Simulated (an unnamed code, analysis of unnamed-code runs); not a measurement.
# The vacancy V_Mg in MgB2C2 (Pnnm) at charge −1, part 2 of 2

Aim: the structure, spin and electronic states of V_Mg in MgB2C2 (Pnnm) with charge −1. The model is a cell of 60 host atoms with 1 Mg taken out.

unnamed code; plane-wave PAW DFT, PBEsol; relaxation and single points of a defect supercell at fixed charge in a uniform background.

So far: The starting structure; Relaxation, PBEsol.

## Step 3: Single point on the relaxed structure

Level of this step: plane-wave PAW DFT, PBEsol; single point of a charged defect supercell on the structure relaxed with PBEsol; PAW set soft_1 (unnamed code).

This run also reports how far each state near the gap is spread, and the spin density at the nuclei.

qm1_M1.point/input.yaml reads:

```yaml
crystal:
  checkpoint: "../qm1_M1.relax_smeared.run"
  host: checkpoint
total_charge: -1
basis:
  ecutwfc: 420
  xc_grid: 2
hamiltonian:
  xc: pbesol
  pseudopotentials: { kind: paw, paw: { folder: soft_1 }, xc_functional: pbe }
kpoints:
  mp_grid: { grid: [1, 1, 1] }
magnetization:
  spin_polarized: true
  initial_magnetization: 1
  spin_locking: { lock_magnetization: hard }
scf:
  occupations: { method: fermi_dirac, width: 0.01 }
  max_iter: 100
output:
  forces: true
  eigenvalues: true
  charged_corrections:
    epsilon: [10.49, 6.47, 9.36]
    static_epsilon: [15.97, 10.3, 13.23]
    defect_position: [0.5, 0.5, 0.666667]
  eigenstates: { localisation: true }
  populations: true
  efg: {}
checkpoint:
  read: "../qm1_M1.relax_smeared.run"
  write: "../qm1_M1.point.run"
  compress: false
  write_wavefunctions: false
  write_every: 100000
```

Command:

```
dft run input.yaml --threads 4 --pin off --max-ram 7536MiB --backend cpu --events-out ev --progress --plain --runs-dir out
```

Numbers of over 12 decimals in the logs are rounded to 6 here.

The program printed:

```text
[...]
Warning: at least one further symmetry operation maps every atom of the structure, as the run holds it, onto an atom to within 2.98e-5 (fractional), and is not used: no operation is sought that the atoms, as the run holds them, miss by more than 2.00e-5, [...]
crystal.checkpoint: the structure is that of <dir>, a `relax` run, at its step 6: its result, under pbesol at a charge of -1 e; 59 atoms read, 0 with a starting moment; crystal.structure_sha256 for this input is
[...]
Crystal: 59 atoms, lattice volume = 549.435 Å³
Basis set: ecut = 420 eV, 10723 PW (Γ), exchange–correlation on 120×120×120 points (8 copies of the dense FFT grid, shifted against one another)
Bands: 199, of which v1, the nominal top of the filled ones, is band 140 counted from 1 (139 counted from 0)
Symmetry: 1 space group operations
[...]
k-points: 1
[...]
Starting moments: Σ|m| = 1 μB on 59 of 59 sites; this step starts from the density that it was given
[...]
SCF iter   1: F=—  HF=-30616.207561 eV  |F-HF|=—  |Δ(HF+E_count)|=         —  Δρ=6.57e-7 (↑6.44e-7 ↓6.57e-7)  dr2=1.01e-8  dr2_m=8.58e-12  M=1.000 μB ∫|m|=1.134 μB  β_m=0.30  ethr=1.14e-11  ⟨swp⟩=5.0  Hψ=962  notcnv=0
[...]
SCF iter   2: F=-30616.207561 eV  HF=-30616.207561 eV  |F-HF|=1.40e-9  |Δ(HF+E_count)|=  7.35e-10  Δρ=4.80e-7 (↑4.75e-7 ↓4.80e-7)  dr2=5.04e-9  dr2_m=3.50e-12  M=1.000 μB ∫|m|=1.134 μB  ethr=3.61e-12  ⟨swp⟩=2.0  Hψ=540  notcnv=0
SCF 1 converged in 2 iterations: F = -30616.207561 eV  dr2 = 5.04e-9
[...]
SCF converged after 2 iterations
Magnetization: 1.0000 μB (140.0000 up, 139.0000 down)
Absolute magnetization: 1.1367 μB (∫|ρ↑−ρ↓|, with the PAW one-centre terms)
[...]
Per-site moments (μB) at R_I (Å): [(-0.000354351, 0.958955), (-0.000213646, 0.955563), (-0.00011783, 0.951997), [... 56 left out ...]
Free energy (F): -30616.207561 eV
[...]
Internal energy: -30616.207561 eV  (E = F + TS)
E sigma→0 (E₀):  -30616.207561 eV
Fermi energy:    7.887193 (↑ 8.542260, ↓ 7.573700) eV
[...]
--- Forces (eV/Å), atoms counted from 1 ---
  atom   1  Mg    -0.00011609    -0.00040258     0.00066170
  atom   2  Mg     0.00011396     0.00057260    -0.00007397
  [... 22 atoms left out ...]
  atom  25  B     -0.00122990    -0.00078037    -0.00257622
  [... 2 atoms left out ...]
  atom  28  B      0.00181218     0.00154901    -0.00264796
  [... 5 atoms left out ...]
  atom  34  C     -0.00164783     0.00082812     0.00161335
  atom  35  C      0.00081210    -0.00054891     0.00115645
  [... 8 atoms left out ...]
  atom  44  B     -0.00088816    -0.00143604     0.00180629
  [... 2 atoms left out ...]
  atom  47  B      0.00025444     0.00094630     0.00150420
  atom  48  B      0.00057920     0.00057824     0.00014766
  [... 2 atoms left out ...]
  atom  51  B      0.00004735    -0.00059434     0.00026645
  [... 1 atom left out ...]
  atom  53  C     -0.00094289     0.00092235    -0.00177833
  atom  54  C      0.00090193    -0.00016881    -0.00162199
  [... 5 atoms left out ...]
  max |Σ_I F_I| component: 2.45e-5 eV/Å
--- PAW observables at the nuclei: V_zz in 10²¹ V/m², potentials from the cell's mean, atoms counted from 1 ---
  [... 48 lines on atoms farther from the defect left out ...]
  atom  25  B  V_zz =    +3.057613   η = 0.1967   by run symmetry: allowed
            electrostatic potential = -324.815919 V   contact ρ = 482.514572 e/Å³   contact ρ_s (e/Å³): all electrons -0.020611, valence -0.010344
  [... 4 lines on atoms farther from the defect left out ...]
  atom  28  B  V_zz =    +3.057559   η = 0.1967   by run symmetry: allowed
[...]
atom  34  C  V_zz =    +2.834745   η = 0.4224   by run symmetry: allowed
[...]
atom  35  C  V_zz =    +2.834711   η = 0.4223   by run symmetry: allowed
[...]
atom  44  B  V_zz =    +3.057766   η = 0.1965   by run symmetry: allowed
[...]
atom  47  B  V_zz =    +3.057561   η = 0.1967   by run symmetry: allowed
[...]
atom  48  B  V_zz =    +3.192345   η = 0.4478   by run symmetry: allowed
[...]
atom  51  B  V_zz =    +3.192116   η = 0.4480   by run symmetry: allowed
[...]
atom  53  C  V_zz =    +2.834649   η = 0.4225   by run symmetry: allowed
[...]
atom  54  C  V_zz =    +2.834925   η = 0.4222   by run symmetry: allowed
[...]
F Makov-Payne    = n/a  (the rows are of the electrons' constant alone; dft place-levels tells what screens the charge)
[...]
--- Band table (eV) ---
[...]
--- Löwdin populations: 59 sites ---
  site symbol       q [e]    m [muB]
     0     Mg      8.3281    -0.0013
     1     Mg      8.3199    -0.0012
  [... 22 atoms left out ...]
    24      B      3.0971     0.0059
  [... 2 atoms left out ...]
    27      B      3.0971     0.0059
  [... 5 atoms left out ...]
    33      C      4.5380     0.0453
    34      C      4.5380     0.0453
  [... 8 atoms left out ...]
    43      B      3.0970     0.0059
  [... 2 atoms left out ...]
    46      B      3.0971     0.0059
    47      B      3.0479     0.0022
  [... 2 atoms left out ...]
    50      B      3.0480     0.0022
  [... 1 atom left out ...]
    52      C      4.5380     0.0453
    53      C      4.5380     0.0453
  [... 5 atoms left out ...]
  spilling = 0.005242 (of n_electrons = 279.000000)
```

It took 9.5 s on 4 threads of Arm Neoverse V1, shared host; peak memory 0.87 GiB.

From eigenstates.tsv, first k-point; energies on the run's zero. The participation number counts the atoms that a state is spread over, of 59; bands count from 0.

| spin | band | energy (eV) | occupation | participation | largest share on | share |
| --- | --- | --- | --- | --- | --- | --- |
| down | 133 | 6.702 | 1.00 | 31.3 | C35 | 0.05 |
| down | 134 | 6.848 | 1.00 | 26.6 | C56 | 0.10 |
| down | 135 | 6.864 | 1.00 | 30.7 | C53 | 0.06 |
| down | 136 | 7.022 | 1.00 | 43.7 | C57 | 0.05 |
| down | 137 | 7.126 | 1.00 | 45.6 | C56 | 0.03 |
| down | 138 | 7.207 | 1.00 | 45.4 | C59 | 0.03 |
| down | 139 | 7.940 | 0.00 | 43.9 | C34 | 0.03 |
| down | 140 | 9.254 | 0.00 | 32.6 | B26 | 0.05 |
| down | 141 | 9.370 | 0.00 | 30.9 | B6 | 0.07 |
| down | 142 | 9.643 | 0.00 | 40.2 | B49 | 0.05 |
| down | 143 | 10.153 | 0.00 | 29.4 | B26 | 0.06 |
| up | 134 | 6.815 | 1.00 | 26.6 | C56 | 0.10 |
| up | 135 | 6.839 | 1.00 | 30.6 | C34 | 0.06 |
| up | 136 | 6.959 | 1.00 | 42.1 | C57 | 0.05 |
| up | 137 | 7.103 | 1.00 | 45.6 | C56 | 0.03 |
| up | 138 | 7.184 | 1.00 | 45.4 | C59 | 0.03 |
| up | 139 | 7.834 | 1.00 | 43.8 | C34 | 0.03 |
| up | 140 | 9.251 | 0.00 | 32.5 | B26 | 0.05 |
| up | 141 | 9.361 | 0.00 | 30.6 | B6 | 0.07 |
| up | 142 | 9.615 | 0.00 | 38.6 | B49 | 0.05 |
| up | 143 | 10.147 | 0.00 | 29.3 | B26 | 0.06 |
| up | 144 | 10.196 | 0.00 | 29.9 | B6 | 0.07 |

Under PBEsol at the zone centre alone, the highest filled state is spin up, spread over 44 of 59 atoms, and the lowest empty one, 0.11 eV above it, is spin down, spread over 44 of 59 atoms.

Löwdin populations of the atoms near the centre, and their excess over far atoms of the same element, which can also hold differences between inequivalent host sites (the log counts sites from 0):

| atom | distance from the centre (Å) | electrons | excess |
| --- | --- | --- | --- |
| B51 | 2.34 | 3.048 | -0.133 |
| B48 | 2.34 | 3.048 | -0.133 |
| C54 | 2.36 | 4.538 | -0.069 |
| C53 | 2.36 | 4.538 | -0.069 |
| C35 | 2.36 | 4.538 | -0.069 |
| C34 | 2.36 | 4.538 | -0.069 |
| B44 | 2.43 | 3.097 | -0.084 |
| B47 | 2.43 | 3.097 | -0.084 |

The atoms' spheres hold 0.59 of the 1 μB, none over 0.03 μB.

Isotropic hyperfine couplings from the contact spin densities (Fermi contact term with core polarisation, no dipolar part), the largest:

| atom | isotope | distance from the centre (Å) | contact spin density (e/Å³) | A (MHz) |
| --- | --- | --- | --- | --- |
| B28 | 11B | 2.43 | -0.0206 | -4.4 |
| B47 | 11B | 2.43 | -0.0206 | -4.4 |
| B25 | 11B | 2.43 | -0.0206 | -4.4 |
| B44 | 11B | 2.43 | -0.0206 | -4.4 |
| B48 | 11B | 2.34 | -0.0185 | -3.9 |
| B51 | 11B | 2.34 | -0.0185 | -3.9 |
| B49 | 11B | 3.33 | -0.0181 | -3.8 |
| B50 | 11B | 3.33 | -0.0181 | -3.8 |
| B10 | 11B | 4.33 | -0.0166 | -3.5 |
| B30 | 11B | 4.33 | -0.0166 | -3.5 |

From the caveats of place-levels on the PBEsol run of this state at the zone centre alone, each cut to its opening words:

- charge −1 (1 μB): it parts from the run at its places by a charge that spreads by about 3.8 Å along one vector (1.3 Å or more is wide), by its potential at epsilon [10.49, 6.47, [...]
- charge −1 (1 μB): its only k-point is the zone centre, where a defect's energies can be off by tenths of an eV or more
- charge −1 (1 μB): its alignment with the host at atomic sites is doubtful: the mean over the far sites moves by +0.0636 eV from their farther parts to their nearer, more than [...]
- charge −1 (1 μB): its displacements don't fall off away from the defect: farther atoms stand 0.03 Å off the host's places
- charge −1 (1 μB): flagged: stability check not made

## Step 4: Outcome

```yaml
charge: −1
total_moment: 1.00 μB, locked in the input
energy_gained_in_the_first_finished_relaxation_of_this_state_as_set_up: 2.40 eV, from the randomly displaced start
largest_displacement_from_the_ideal_sites: 0.15 Å
atoms_nearest_to_the_centre: B 2.34, B 2.34, C 2.36, C 2.36, C 2.36, C 2.36 Å
highest_filled_state_at_the_first_k_point: spin up, spread over 44 of 59 atoms
lowest_empty_state_at_the_first_k_point: 0.11 eV above it, spin down, spread over 44 of 59 atoms
```

In words: At charge −1 the cell relaxes by 2.40 eV from its start (a figure that depends in part on that start) in its first finished relaxation; after the last one (PBEsol) atoms stand up to 0.15 Å from the ideal sites; at the first k-point the highest filled state is spread over 44 of 59 atoms and the lowest empty one lies 0.11 eV above it. place-levels (PBEsol) holds charge −1 at 1 μB, and puts (0/−1) at 0.35 eV above the valence top, with a gap of 1.25 eV. The energy fell by 2.400 eV from the randomly displaced start; against the sites as typed, Mg24 ends farthest off, by 0.15 Å. Against a neutral run at the same places, place-levels reads the difference in charge as wide (3.75 Å where it is widest against the cell, wide from 1.34 Å); the carrier so read can be that of either run. Under PBEsol the spin or a carrier reads as spread out; as far as it is, those hyperfine couplings shrink as the cell grows and aren't those of a centre alone. Keep in mind: sampling at the zone centre alone can move energies of charged and open-shell states by tenths of an eV or more in cells of this size; the images are only 8.3 Å apart; PBEsol makes the gap too small and tends to spread out bound carriers.

[Logs are printed without paths, hosts, clocks, repeated set-up lines and the standing remarks that a program may print on its own settings, such as how far it seeks lower states.]

[Hosts, paths, dates, database ids (printed as entryN), source tags and the programs' standing remarks are cut or masked in the printed files.]

[A defect's name tells the site on which it was built; relaxed atoms can leave that site.]

[For some hosts the program warned that the k-mesh of the response run may be too coarse for force constants and the static dielectric constant; such warnings are not shown here.]
